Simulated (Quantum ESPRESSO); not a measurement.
# Angle-resolved view of the (100) face of bcc Cs (6-atom slab), part 4 of 6

Wanted: the bands by layer, the work function or ionisation potential, and valence spectra of the (100) face of bcc Cs (6-atom slab). Spin–orbit coupling is left out of the bands unless a step names it.

Quantum ESPRESSO 7.5; DFT, PBEsol, plane waves, ultrasoft GBRV pseudopotentials, scalar-relativistic.

So far, work function, upper face (eV): step 5 (planar potential and vacuum level) 2.00.

## Step 6: Projected DOS and spectra

projwfc.x splits the states by atom and shell, which the spectra need, since each shell has its own cross section.

The input, projwfc.in:

```
&projwfc
  prefix = 'pes'
  outdir = './tmp'
  filpdos = 'pes'
  ngauss = 0
  degauss = 0.01102
  DeltaE = 0.05
  Emin = -29.19
  Emax = 12.81
/
```

Started as:

```console
> OMP_NUM_THREADS=1 mpirun -n 4 projwfc.x -in projwfc.in > projwfc.out
```

What it wrote:

```text
[banner, memory and clock lines left out]
Program PROJWFC v.7.5 starts

          URL

     ./tmp/pes.save/

     IMPORTANT: XC functional enforced from input :
     Exchange-correlation= PBESOL
                           (   1   4  10   8   0   0   0)
     Any further DFT definition will be discarded
     Please, verify this is what you really want

     negative rho (up, down):  1.967E-05 0.000E+00

     Gaussian broadening (read from input): ngauss,degauss=   0    0.011020

     Calling projwave ....
     one sub-group per band group will be used

     linear algebra parallelized on   4 procs

  Problem Sizes
  natomwfc =           78
  nx       =           39
  nbnd     =           61
  nkstot   =           10
  npwx     =         7547
  nkb      =          108

     Atomic states used for projection
     (read from pseudopotential files):

     state #   1: atom   1 (Cs ), wfc  1 (l=0 m= 1)
     state #   2: atom   1 (Cs ), wfc  2 (l=1 m= 1)
     state #   3: atom   1 (Cs ), wfc  2 (l=1 m= 2)
     state #   4: atom   1 (Cs ), wfc  2 (l=1 m= 3)
     state #   5: atom   1 (Cs ), wfc  3 (l=2 m= 1)
     state #   6: atom   1 (Cs ), wfc  3 (l=2 m= 2)
     state #   7: atom   1 (Cs ), wfc  3 (l=2 m= 3)
     state #   8: atom   1 (Cs ), wfc  3 (l=2 m= 4)
     state #   9: atom   1 (Cs ), wfc  3 (l=2 m= 5)
     state #  10: atom   1 (Cs ), wfc  4 (l=0 m= 1)
     state #  11: atom   1 (Cs ), wfc  5 (l=1 m= 1)
     state #  12: atom   1 (Cs ), wfc  5 (l=1 m= 2)
     state #  13: atom   1 (Cs ), wfc  5 (l=1 m= 3)
     state #  14: atom   2 (Cs ), wfc  1 (l=0 m= 1)
     state #  15: atom   2 (Cs ), wfc  2 (l=1 m= 1)
     state #  16: atom   2 (Cs ), wfc  2 (l=1 m= 2)
[...]
state #  71: atom   6 (Cs ), wfc  3 (l=2 m= 2)
     state #  72: atom   6 (Cs ), wfc  3 (l=2 m= 3)
     state #  73: atom   6 (Cs ), wfc  3 (l=2 m= 4)
     state #  74: atom   6 (Cs ), wfc  3 (l=2 m= 5)
     state #  75: atom   6 (Cs ), wfc  4 (l=0 m= 1)
     state #  76: atom   6 (Cs ), wfc  5 (l=1 m= 1)
     state #  77: atom   6 (Cs ), wfc  5 (l=1 m= 2)
     state #  78: atom   6 (Cs ), wfc  5 (l=1 m= 3)

 k =   0.0000000000  0.0000000000  0.0000000000
==== e(   1) =   -23.33793 eV ====
     psi = 0.487*[#   1]+0.487*[#  66]+0.009*[#  24]+0.009*[#  63]+0.004*[#  23]
          +0.004*[#  62]
    |psi|^2 = 1.000
==== e(   2) =   -23.33793 eV ====
     psi = 0.486*[#   1]+0.486*[#  66]+0.009*[#  24]+0.009*[#  63]+0.004*[#  23]
          +0.004*[#  62]
    |psi|^2 = 1.000
==== e(   3) =   -23.01473 eV ====
     psi = 0.461*[#  27]+0.461*[#  40]+0.021*[#  14]+0.021*[#  53]+0.008*[#  24]
          +0.008*[#  63]+0.005*[#  37]+0.005*[#  50]+0.003*[#  23]+0.003*[#  62]

    |psi|^2 = 1.000
==== e(   4) =   -23.00818 eV ====
     psi = 0.430*[#  27]+0.430*[#  40]+0.043*[#  14]+0.043*[#  53]+0.012*[#  37]
          +0.012*[#  50]+0.006*[#  36]+0.006*[#  49]+0.006*[#  24]+0.006*[#  63]
          +0.001*[#  23]+0.001*[#  62]
    |psi|^2 = 1.000
==== e(   5) =   -22.99689 eV ====
     psi = 0.457*[#  14]+0.457*[#  53]+0.018*[#  27]+0.018*[#  40]+0.010*[#  37]
          +0.010*[#  50]+0.006*[#  11]+0.006*[#  76]+0.004*[#  36]+0.004*[#  49]
          +0.003*[#  10]+0.003*[#  75]+0.003*[#  23]+0.003*[#  62]
    |psi|^2 = 1.000
==== e(   6) =   -22.99657 eV ====
     psi = 0.434*[#  14]+0.434*[#  53]+0.043*[#  27]+0.043*[#  40]+0.006*[#  11]
          +0.006*[#  76]+0.006*[#  36]+0.006*[#  49]+0.004*[#  37]+0.004*[#  50]
          +0.003*[#  23]+0.003*[#  62]+0.003*[#  10]+0.003*[#  75]
    |psi|^2 = 1.000
==== e(   7) =   -10.12764 eV ====
     psi = 0.487*[#   2]+0.487*[#  67]+0.004*[#  23]+0.004*[#  62]+0.003*[#  15]
          +0.003*[#  24]+0.003*[#  54]+0.003*[#  63]+0.001*[#  18]+0.001*[#  57]

    |psi|^2 = 1.000
==== e(   8) =   -10.12761 eV ====
     psi = 0.488*[#   2]+0.488*[#  67]+0.004*[#  23]+0.004*[#  62]+0.003*[#  15]
          +0.003*[#  54]+0.003*[#  24]+0.003*[#  63]
    |psi|^2 = 1.000
==== e(   9) =   -10.08897 eV ====
     psi = 0.241*[#   3]+0.241*[#   4]+0.241*[#  68]+0.241*[#  69]+0.002*[#  12]
          +0.002*[#  13]+0.002*[#  20]+0.002*[#  25]+0.002*[#  26]+0.002*[#  58]
          +0.002*[#  64]+0.002*[#  65]+0.002*[#  16]+0.002*[#  17]+0.002*[#  19]
          +0.002*[#  55]+0.002*[#  56]+0.002*[#  59]+0.002*[#  77]+0.002*[#  78]

    |psi|^2 = 1.000
==== e(  10) =   -10.08897 eV ====
     psi = 0.241*[#   3]+0.241*[#   4]+0.241*[#  68]+0.241*[#  69]+0.002*[#  12]
          +0.002*[#  13]+0.002*[#  20]+0.002*[#  25]+0.002*[#  26]+0.002*[#  58]
          +0.002*[#  64]+0.002*[#  65]+0.002*[#  16]+0.002*[#  17]+0.002*[#  19]
          +0.002*[#  55]+0.002*[#  56]+0.002*[#  59]+0.002*[#  77]+0.002*[#  78]

    |psi|^2 = 1.000
==== e(  11) =   -10.08896 eV ====
     psi = 0.241*[#   3]+0.241*[#   4]+0.241*[#  68]+0.241*[#  69]+0.002*[#  12]
          +0.002*[#  13]+0.002*[#  16]+0.002*[#  17]+0.002*[#  19]+0.002*[#  20]
          +0.002*[#  25]+0.002*[#  26]+0.002*[#  55]+0.002*[#  56]+0.002*[#  58]
          +0.002*[#  59]+0.002*[#  64]+0.002*[#  65]+0.002*[#  77]+0.002*[#  78]

    |psi|^2 = 1.000
==== e(  12) =   -10.08896 eV ====
     psi = 0.241*[#   3]+0.241*[#   4]+0.241*[#  68]+0.241*[#  69]+0.002*[#  12]
          +0.002*[#  13]+0.002*[#  16]+0.002*[#  17]+0.002*[#  19]+0.002*[#  20]
          +0.002*[#  25]+0.002*[#  26]+0.002*[#  55]+0.002*[#  56]+0.002*[#  58]
[...]
|psi|^2 = 1.000
==== e(  13) =    -9.82914 eV ====
     psi = 0.404*[#  28]+0.404*[#  41]+0.086*[#  15]+0.086*[#  54]+0.003*[#  23]
[...]
|psi|^2 = 1.000
==== e(  14) =    -9.82053 eV ====
     psi = 0.199*[#  29]+0.199*[#  30]+0.199*[#  42]+0.199*[#  43]+0.046*[#  16]
[...]
+0.002*[#  58]+0.002*[#  59]
    |psi|^2 = 1.000
==== e(  15) =    -9.82053 eV ====
     psi = 0.199*[#  29]+0.199*[#  30]+0.199*[#  42]+0.199*[#  43]+0.046*[#  16]
[...]
+0.002*[#  58]+0.002*[#  59]
    |psi|^2 = 1.000
==== e(  16) =    -9.80962 eV ====
     psi = 0.302*[#  15]+0.302*[#  54]+0.180*[#  28]+0.180*[#  41]+0.007*[#  36]
[...]
+0.001*[#  11]+0.001*[#  70]+0.001*[#  76]
    |psi|^2 = 1.000
[...]
+0.001*[#  38]+0.001*[#  39]+0.001*[#  51]+0.001*[#  52]
[...]
+0.001*[#  38]+0.001*[#  39]+0.001*[#  51]+0.001*[#  52]
[...]
+0.003*[#   2]+0.003*[#  67]+0.002*[#  24]+0.002*[#  63]
[...]
+0.002*[#   7]+0.002*[#  71]+0.002*[#  72]
[...]
+0.002*[#   7]+0.002*[#  71]+0.002*[#  72]
[...]
+0.001*[#  67]
[...]
+0.005*[#  65]
[...]
+0.005*[#  65]
[...]
+0.004*[#  27]+0.004*[#  40]+0.003*[#  14]+0.003*[#  53]
[...]
+0.002*[#   2]+0.002*[#  28]+0.002*[#  41]+0.002*[#  67]
[...]
+0.002*[#  57]
[...]
+0.001*[#  53]
[...]
+0.001*[#   2]+0.001*[#  67]+0.001*[#  24]+0.001*[#  63]
[...]
+0.066*[#  73]
[...]
+0.046*[#  47]
[...]
+0.002*[#  54]
[...]
+0.041*[#  60]
[...]
+0.066*[#  60]
[...]
+0.001*[#  42]+0.001*[#  43]
[...]
+0.001*[#  42]+0.001*[#  43]
[...]
+0.001*[#  29]+0.001*[#  30]+0.001*[#  42]+0.001*[#  43]
[...]
+0.001*[#  29]+0.001*[#  30]+0.001*[#  42]+0.001*[#  43]
[...]
+0.002*[#  50]+0.001*[#  24]+0.001*[#  63]
[...]
+0.003*[#  16]+0.003*[#  17]+0.003*[#  55]+0.003*[#  56]
[...]
+0.003*[#  16]+0.003*[#  17]+0.003*[#  55]+0.003*[#  56]
[...]
+0.055*[#  47]
[...]
+0.004*[#  78]
[...]
+0.004*[#  78]
[...]
+0.072*[#  74]
[...]
+0.002*[#  29]+0.002*[#  30]+0.002*[#  42]+0.002*[#  43]
[...]
+0.002*[#  29]+0.002*[#  30]+0.002*[#  42]+0.002*[#  43]
[...]
+0.001*[#  41]+0.001*[#  54]
[...]
+0.012*[#  10]+0.012*[#  75]+0.006*[#  37]+0.006*[#  50]
[...]
+0.002*[#  38]+0.002*[#  39]+0.002*[#  51]+0.002*[#  52]
[...]
k =   0.0000000000  0.1666666667  0.0000000000
[...]
+0.001*[#  26]+0.001*[#  64]+0.001*[#  65]
[...]
+0.001*[#  46]+0.001*[#  64]+0.001*[#  65]
[...]
+0.001*[#  13]+0.001*[#  77]+0.001*[#  78]
[...]
+0.001*[#  77]+0.001*[#  78]
[...]
+0.001*[#  64]+0.001*[#  65]
[...]
+0.001*[#  64]+0.001*[#  65]
[...]
+0.001*[#  23]+0.001*[#  62]
[...]
+0.001*[#  23]+0.001*[#  62]
[...]
+0.001*[#  22]+0.001*[#  61]
[...]
+0.001*[#  22]+0.001*[#  61]
[...]
+0.001*[#  51]+0.001*[#  52]
[...]
+0.001*[#  46]+0.001*[#  68]+0.001*[#  69]
[...]
+0.001*[#   7]+0.001*[#  71]+0.001*[#  72]
[...]
+0.005*[#  65]+0.002*[#  35]+0.002*[#  48]
[...]
+0.002*[#  62]+0.002*[#  64]+0.002*[#  65]
[...]
+0.001*[#  13]+0.001*[#  77]+0.001*[#  78]
[...]
+0.002*[#  28]+0.002*[#  41]+0.002*[#  67]
[...]
+0.001*[#  64]+0.001*[#  65]+0.001*[#  73]
[...]
+0.002*[#  40]+0.001*[#  14]+0.001*[#  53]
[...]
+0.001*[#  15]+0.001*[#  54]
[...]
+0.003*[#  64]+0.003*[#  65]
[...]
k =   0.0000000000  0.3333333333  0.0000000000
[...]
+0.001*[#  30]+0.001*[#  42]+0.001*[#  43]
[...]
+0.001*[#  33]+0.001*[#  45]+0.001*[#  46]
[...]
+0.001*[#  72]
[...]
+0.002*[#  48]
[...]
k =   0.0000000000 -0.5000000000  0.0000000000
[...]
+0.001*[#  76]
[...]
+0.001*[#  76]
[...]
+0.001*[#  32]+0.001*[#  33]+0.001*[#  45]+0.001*[#  46]
[...]
+0.001*[#  32]+0.001*[#  33]+0.001*[#  45]+0.001*[#  46]
[...]
+0.055*[#  17]+0.055*[#  55]+0.055*[#
[... cut ...]
#  39]+0.004*[#  51]+0.004*[#  52]+0.003*[#   5]
          +0.003*[#  70]
[...]
k =   0.3333333333  0.3333333333  0.0000000000
[...]
+0.001*[#  33]+0.001*[#  45]+0.001*[#  46]
[...]
+0.001*[#  72]
[...]
+0.001*[#  56]
[...]
+0.001*[#  56]
[...]
+0.003*[#  56]+0.002*[#   8]+0.002*[#  73]
[...]
+0.003*[#  56]+0.002*[#   8]+0.002*[#  73]
[...]
+0.001*[#  24]+0.001*[#  63]+0.001*[#  23]+0.001*[#  62]
[...]
+0.001*[#  63]+0.001*[#  64]+0.001*[#  65]+0.001*[#  11]
[...]
+0.002*[#  46]+0.002*[#  61]+0.002*[#   2]+0.002*[#  67]
[...]
+0.001*[#   2]+0.001*[#  67]+0.001*[#  10]+0.001*[#  75]
[...]
+0.001*[#  51]+0.001*[#  52]
[...]
+0.003*[#  46]+0.003*[#  48]
[...]
+0.001*[#  25]+0.001*[#  26]+0.001*[#  64]+0.001*[#  65]
[...]
+0.001*[#  46]+0.001*[#  63]
[...]
+0.001*[#  72]+0.001*[#  77]+0.001*[#  78]
[...]
+0.001*[#  57]+0.001*[#  58]+0.001*[#  59]
[...]
+0.001*[#  68]+0.001*[#  69]
[...]
+0.001*[#  71]+0.001*[#  72]
    |psi|^2 = 0.994
==== e(  29) =     1.39709 eV ====
     psi = 0.067*[#  10]+0.067*[#  75]+0.041*[#  19]+0.041*[#  20]+0.041*[#  58]
[...]
+0.001*[#  28]+0.001*[#  41]
    |psi|^2 = 0.987
==== e(  30) =     1.54804 eV ====
     psi = 0.121*[#  22]+0.121*[#  61]+0.087*[#   9]+0.087*[#  74]+0.041*[#   5]
[...]
|psi|^2 = 0.990
==== e(  31) =     1.65928 eV ====
     psi = 0.083*[#  38]+0.083*[#  39]+0.083*[#  51]+0.083*[#  52]+0.072*[#  34]
[...]
+0.003*[#  19]+0.003*[#  20]+0.003*[#  58]+0.003*[#  59]
    |psi|^2 = 0.991
==== e(  32) =     1.70562 eV ====
     psi = 0.072*[#  25]+0.072*[#  26]+0.072*[#  64]+0.072*[#  65]+0.067*[#  21]
[...]
+0.001*[#  30]+0.001*[#  42]+0.001*[#  43]
    |psi|^2 = 0.991
==== e(  33) =     1.75698 eV ====
     psi = 0.073*[#   6]+0.073*[#   7]+0.073*[#  71]+0.073*[#  72]+0.055*[#  32]
[...]
+0.002*[#  55]+0.002*[#  56]
    |psi|^2 = 0.971
==== e(  34) =     1.83313 eV ====
     psi = 0.055*[#  19]+0.055*[#  20]+0.055*[#  58]+0.055*[#  59]+0.042*[#  12]
[...]
+0.002*[#  55]+0.002*[#  56]
    |psi|^2 = 0.991
==== e(  35) =     1.89754 eV ====
     psi = 0.142*[#   9]+0.142*[#  74]+0.094*[#  35]+0.094*[#  48]+0.037*[#  19]
[...]
+0.004*[#   6]+0.004*[#   7]+0.004*[#  71]+0.004*[#  72]+0.003*[#  15]
          +0.003*[#  54]+0.002*[#  18]+0.002*[#  57]+0.002*[#  28]+0.002*[#  41]

    |psi|^2 = 0.986
==== e(  36) =     2.05388 eV ====
     psi = 0.091*[#  22]+0.091*[#  61]+0.079*[#   6]+0.079*[#   7]+0.079*[#  71]
          +0.079*[#  72]+0.036*[#  18]+0.036*[#  57]+0.027*[#   5]+0.027*[#  70]
          +0.026*[#   9]+0.026*[#  74]+0.023*[#  19]+0.023*[#  20]+0.023*[#  58]
          +0.023*[#  59]+0.020*[#  35]+0.020*[#  48]+0.019*[#  37]+0.019*[#  50]
          +0.009*[#  24]+0.009*[#  63]+0.008*[#  25]+0.008*[#  26]+0.008*[#  64]
          +0.008*[#  65]+0.005*[#  31]+0.005*[#  32]+0.005*[#  33]+0.005*[#  44]
          +0.005*[#  45]+0.005*[#  46]+0.005*[#  11]+0.005*[#  76]+0.003*[#  12]
          +0.003
```

Elapsed: 2.8 s, on 4 MPI ranks of Intel Xeon Platinum 8488C (Sapphire Rapids), shared host.

This step gave:

- zero of energy: Fermi level
- share of occupied states in no projected shell: 0.0012 of the occupied states in the window
- DOS at the Fermi level: 7.271 states/eV/cell

The DOS has structure finer than the step of the table below, so its rows give means over 1 eV, whole bins alone (the curve runs from -24.6 to 3.22 eV). Peaks (eV: height): total -23.8: 27.3, -10.6: 81.8; Cs 5p -10.6: 77.8; Cs 5d 1.8: 16.6; Cs 6p -10.6: 2.26, 0.9: 6.82; Cs 6s -10.6: 0.338, -0.7: 2.14, -0.2: 2.71.

Table of DOS by E, zero at the Fermi level; means over each step; values in states/eV/cell:

| E (eV) | total | Cs 5p | Cs 5d | Cs 6p | Cs 6s | Cs 5s |
| --- | --- | --- | --- | --- | --- | --- |
| -24 | 11.9 | 0.00203 | 0.162 | 0.228 | 0.0719 | 11.5 |
| -23 | 0.0446 | 0 | 7.2e-4 | 9.7e-4 | 3.4e-4 | 0.0425 |
| -22 | 0 | 0 | 0 | 0 | 0 | 0 |
| -21 | 0 | 0 | 0 | 0 | 0 | 0 |
| -20 | 0 | 0 | 0 | 0 | 0 | 0 |
| -19 | 0 | 0 | 0 | 0 | 0 | 0 |
| -18 | 0 | 0 | 0 | 0 | 0 | 0 |
| -17 | 0 | 0 | 0 | 0 | 0 | 0 |
| -16 | 0 | 0 | 0 | 0 | 0 | 0 |
| -15 | 0 | 0 | 0 | 0 | 0 | 0 |
| -14 | 0 | 0 | 0 | 0 | 0 | 0 |
| -13 | 0 | 0 | 0 | 0 | 0 | 0 |
| -12 | 0 | 0 | 0 | 0 | 0 | 0 |
| -11 | 30.6 | 29.4 | 0.439 | 0.643 | 0.112 | 0 |
| -10 | 5.45 | 5.16 | 0.0899 | 0.175 | 0.0204 | 0 |
| -9 | 0 | 0 | 0 | 0 | 0 | 0 |
| -8 | 0 | 0 | 0 | 0 | 0 | 0 |
| -7 | 0 | 0 | 0 | 0 | 0 | 0 |
| -6 | 0 | 0 | 0 | 0 | 0 | 0 |
| -5 | 0 | 0 | 0 | 0 | 0 | 0 |
| -4 | 0 | 0 | 0 | 0 | 0 | 0 |
| -3 | 0 | 0 | 0 | 0 | 0 | 0 |
| -2 | 0.137 | 0 | 6.8e-4 | 0.0154 | 0.120 | 0 |
| -1 | 2.77 | 0 | 0.190 | 0.885 | 1.69 | 0 |
| 0 | 7.23 | 0 | 2.56 | 2.42 | 2.20 | 0 |
| 1 | 15.7 | 0 | 9.94 | 4.89 | 0.531 | 0 |
| 2 | 18.0 | 0 | 14.2 | 2.38 | 0.610 | 0 |

This run's widths, added to any smearing of the DOS itself: Gaussian 0.45 eV, Lorentzian 0.1 eV. Intensity against binding energy, zero at the Fermi level; values in % of the maximum within 13 eV:

| binding energy (eV) | 21.2 eV | 60 eV | 600 eV | 1486.7 eV | 9251.7 eV |
| --- | --- | --- | --- | --- | --- |
| 0 | 0.354 | 0.775 | 0.637 | 0.505 | 0.483 |
| 2 | 0.0206 | 0.0387 | 0.0382 | 0.0363 | 0.0474 |
| 4 | 0.0291 | 0.0309 | 0.0313 | 0.0309 | 0.0321 |
| 6 | 0.0585 | 0.0592 | 0.0603 | 0.0599 | 0.0611 |
| 8 | 0.179 | 0.175 | 0.181 | 0.181 | 0.182 |
| 10 | 6.71 | 5.47 | 6.84 | 6.96 | 7.03 |
| 12 | - | 1.06 | 0.933 | 0.914 | 0.906 |
| 14 | - | 0.132 | 0.127 | 0.125 | 0.128 |
| 16 | - | 0.0533 | 0.0545 | 0.0536 | 0.0594 |
| 18 | - | 0.0342 | 0.0387 | 0.0378 | 0.0485 |
| 20 | - | 0.0359 | 0.0479 | 0.0461 | 0.0709 |
| 22 | - | 0.0960 | 0.152 | 0.146 | 0.254 |
| 24 | - | 24.3 | 37.3 | 35.3 | 63.0 |

Maxima picked by a test of local sharpness, so broad peaks and shoulders can be missing; peaks within 0.45 eV of a curve's cut are left out. Valence peaks, by row:

| photon energy (eV) | binding energy (eV) | height (% of the maximum within 13 eV) | main shell | its share (%) |
| --- | --- | --- | --- | --- |
| 21.2 | 10.7 | 100 | Cs 5p | 99.72 |
| 60 | 24.05 | 24.56 | Cs 5s | 99.49 |
| 60 | 10.8 | 100 | Cs 5p | 99.61 |
| 600 | 23.9 | 39.17 | Cs 5s | 99.65 |
| 600 | 10.7 | 100 | Cs 5p | 99.62 |
| 1487 | 23.9 | 37.45 | Cs 5s | 99.72 |
| 1487 | 10.7 | 100 | Cs 5p | 99.72 |
| 9252 | 23.9 | 67.38 | Cs 5s | 99.89 |
| 9252 | 10.7 | 100 | Cs 5p | 99.83 |

Sums over each group's atoms; left-over states aren't shared out by site. Site centres, by row:

| group | element | shell | occupied states | centre of occupied part (eV) | centre up to the window's top (eV) |
| --- | --- | --- | --- | --- | --- |
| layer 1 | Cs | 5s | 1.949 | -24.15 | -24.15 |
| layer 1 | Cs | 6s | 0.5784 | -1.147 | 0.4422 |
| layer 1 | Cs | 5p | 5.83 | -10.92 | -10.92 |
| layer 1 | Cs | 6p | 0.3888 | -4.031 | 0.6808 |
| layer 1 | Cs | 5d | 0.187 | -5.629 | 1.716 |
| layer 2 | Cs | 5s | 1.909 | -23.81 | -23.81 |
| layer 2 | Cs | 6s | 0.5097 | -1.931 | -0.3376 |
| layer 2 | Cs | 5p | 5.716 | -10.59 | -10.59 |
| layer 2 | Cs | 6p | 0.6077 | -5.018 | -0.7217 |
| layer 2 | Cs | 5d | 0.3032 | -6.401 | 1.387 |
| layer 3 | Cs | 5s | 1.908 | -23.82 | -23.82 |
| layer 3 | Cs | 6s | 0.4982 | -1.905 | -0.2869 |
| layer 3 | Cs | 5p | 5.711 | -10.61 | -10.61 |
| layer 3 | Cs | 6p | 0.5591 | -5.343 | -0.6798 |
| layer 3 | Cs | 5d | 0.319 | -6.009 | 1.426 |
| other layers | Cs | 5s | 5.767 | -23.93 | -23.93 |
| other layers | Cs | 6s | 1.586 | -1.637 | 0.01327 |
| other layers | Cs | 5p | 17.26 | -10.71 | -10.71 |
| other layers | Cs | 6p | 1.556 | -4.888 | -0.1191 |
| other layers | Cs | 5d | 0.8093 | -6.068 | 1.525 |

Window up to 3.2 eV. Shell moments, by row:

| element | shell | occupied states an atom | centre of occupied part (eV) | rms width of occupied part (eV) | centre up to the window's top (eV) | rms width up to the window's top (eV) |
| --- | --- | --- | --- | --- | --- | --- |
| Cs | 5s | 1.922 | -23.93 | 0.1903 | -23.93 | 0.1903 |
| Cs | 6s | 0.5288 | -1.637 | 3.963 | 0.01327 | 3.319 |
| Cs | 5p | 5.752 | -10.71 | 0.2152 | -10.71 | 0.2152 |
| Cs | 6p | 0.5185 | -4.888 | 6.939 | -0.1191 | 4.384 |
| Cs | 5d | 0.2698 | -6.068 | 7.619 | 1.525 | 2.43 |

The broadened DOS, unweighted empty DOS by E, zero at the Fermi level; read off at these points:

| E (eV) | broadened DOS, unweighted empty DOS (states/eV/cell) |
| --- | --- |
| -0.93 | 8.7e-5 |
| -0.83 | 6.0e-4 |
| -0.73 | 0.00336 |
| -0.53 | 0.0605 |
| -0.43 | 0.194 |
| -0.33 | 0.517 |
| -0.23 | 1.16 |
| -0.13 | 2.21 |
| -0.03 | 3.62 |
| 0.07 | 5.17 |
| 0.17 | 6.60 |
| 0.27 | 7.77 |
| 0.37 | 8.73 |
| 0.47 | 9.71 |
| 0.67 | 12.4 |
| 0.77 | 13.9 |
| 0.87 | 15.3 |
| 0.97 | 16.4 |
| 1.17 | 17.7 |
| 1.27 | 18.0 |
| 1.37 | 18.4 |
| 1.47 | 18.8 |
| 1.57 | 19.2 |
| 1.67 | 19.5 |
| 1.77 | 19.5 |
| 1.87 | 19.0 |
| 1.97 | 18.3 |
| 2.07 | 17.5 |
| 2.17 | 16.8 |
| 2.37 | 15.4 |
| 2.47 | 14.8 |
| 2.57 | 14.6 |

The spectra weight each projected shell by its atomic cross section (Dirac–Hartree–Slater) and angular factor, for unpolarised light with the analyser at 60° from the beam. Broadening, on top of any smearing of the DOS itself: a Gaussian of 0.45 eV and a Lorentzian of 0.1 eV plus 0 times the binding energy (full widths), Fermi edge at 300 K. Each atom is damped by exp[−depth/(λ cos θ)], θ = 30° from the normal, λ from the universal curve. Curves are cut 10 eV under the photon energy, above any shell that the free atom's threshold puts out of reach, or at the lower edge of the window: 11.2 eV at 21.2 eV, 24.6 eV at 60 eV, 24.6 eV at 600 eV, 24.6 eV at 1486.7 eV and 24.6 eV at 9251.7 eV. Dipole terms alone, which is rough above 3 keV; no background, satellites or final-state effects.

[end of part 4 of 6]

[Logs are printed without paths, hosts, clocks, repeated set-up lines and the standing remarks that a program may print on its own settings, such as how far it seeks lower states.]

[Hosts, paths, dates, database ids (printed as entryN), source tags and the programs' standing remarks are cut or masked in the printed files.]

[Maps of the electrostatic potential energy from the unnamed code leave out the sawtooth potential of an applied field or a dipole correction, so their vacuum need not be flat; work functions include it.]
